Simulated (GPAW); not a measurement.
Records of electronic-structure calculations.

```cif
data_kcl
_symmetry_space_group_name_H-M 'Fm-3m'
_symmetry_Int_Tables_number 225
_cell_length_a 6.2929
_cell_length_b 6.2929
_cell_length_c 6.2929
_cell_angle_alpha 90.000
_cell_angle_beta 90.000
_cell_angle_gamma 90.000
_cell_volume 249.21
loop_
_atom_site_label
_atom_site_type_symbol
_atom_site_symmetry_multiplicity
_atom_site_Wyckoff_symbol
_atom_site_fract_x
_atom_site_fract_y
_atom_site_fract_z
_atom_site_occupancy
K1 K 4 a 0.00000 0.00000 0.00000 1
Cl1 Cl 4 b 0.50000 0.00000 0.00000 1
_calc_subject 'How KCl (Sylvite) absorbs and reflects light'
_calc_method 'DFT, PBE, plane-wave PAW (GPAW data sets), scalar-relativistic, RPA, optical limit'
_calc_program 'GPAW 26.7.0'
_calc_settings 'response mesh 10×10×10, line width 0.15 eV, local field cutoff 50 eV, cutoff 500 eV, RPA kernel'
_calc_cost '1 run, 12 s in all on 1 thread of Arm Neoverse V1, shared host (the runs of this entry)'
_calc_notes 'Excitons and phonon-assisted transitions are missing; PBE gaps are as a rule too small, which pulls the onset down and ε∞ up. Distinct maxima of Im ε, read by a parabola through the highest points, lie at 7.53 eV (1.9), 8.02 eV (2.7), 11.09 eV (2.3) and 13.61 eV (0.81).'
_calc_electronic_dielectric_constant_eps_infinity_mean_over_x_y_and_z_by_symmetry_where_fewer_were_run_rpa '2.17'
_calc_main_peak_of_im_epsilon_first_axis '8.02 eV'
```

[Machine, clock and banner lines and Python warnings are left out of the logs.]

[Logs are printed without paths, hosts, clocks, repeated set-up lines and the standing remarks that a program may print on its own settings, such as how far it seeks lower states.]

[Hosts, paths, dates, database ids (printed as entryN), source tags and the programs' standing remarks are cut or masked in the printed files.]
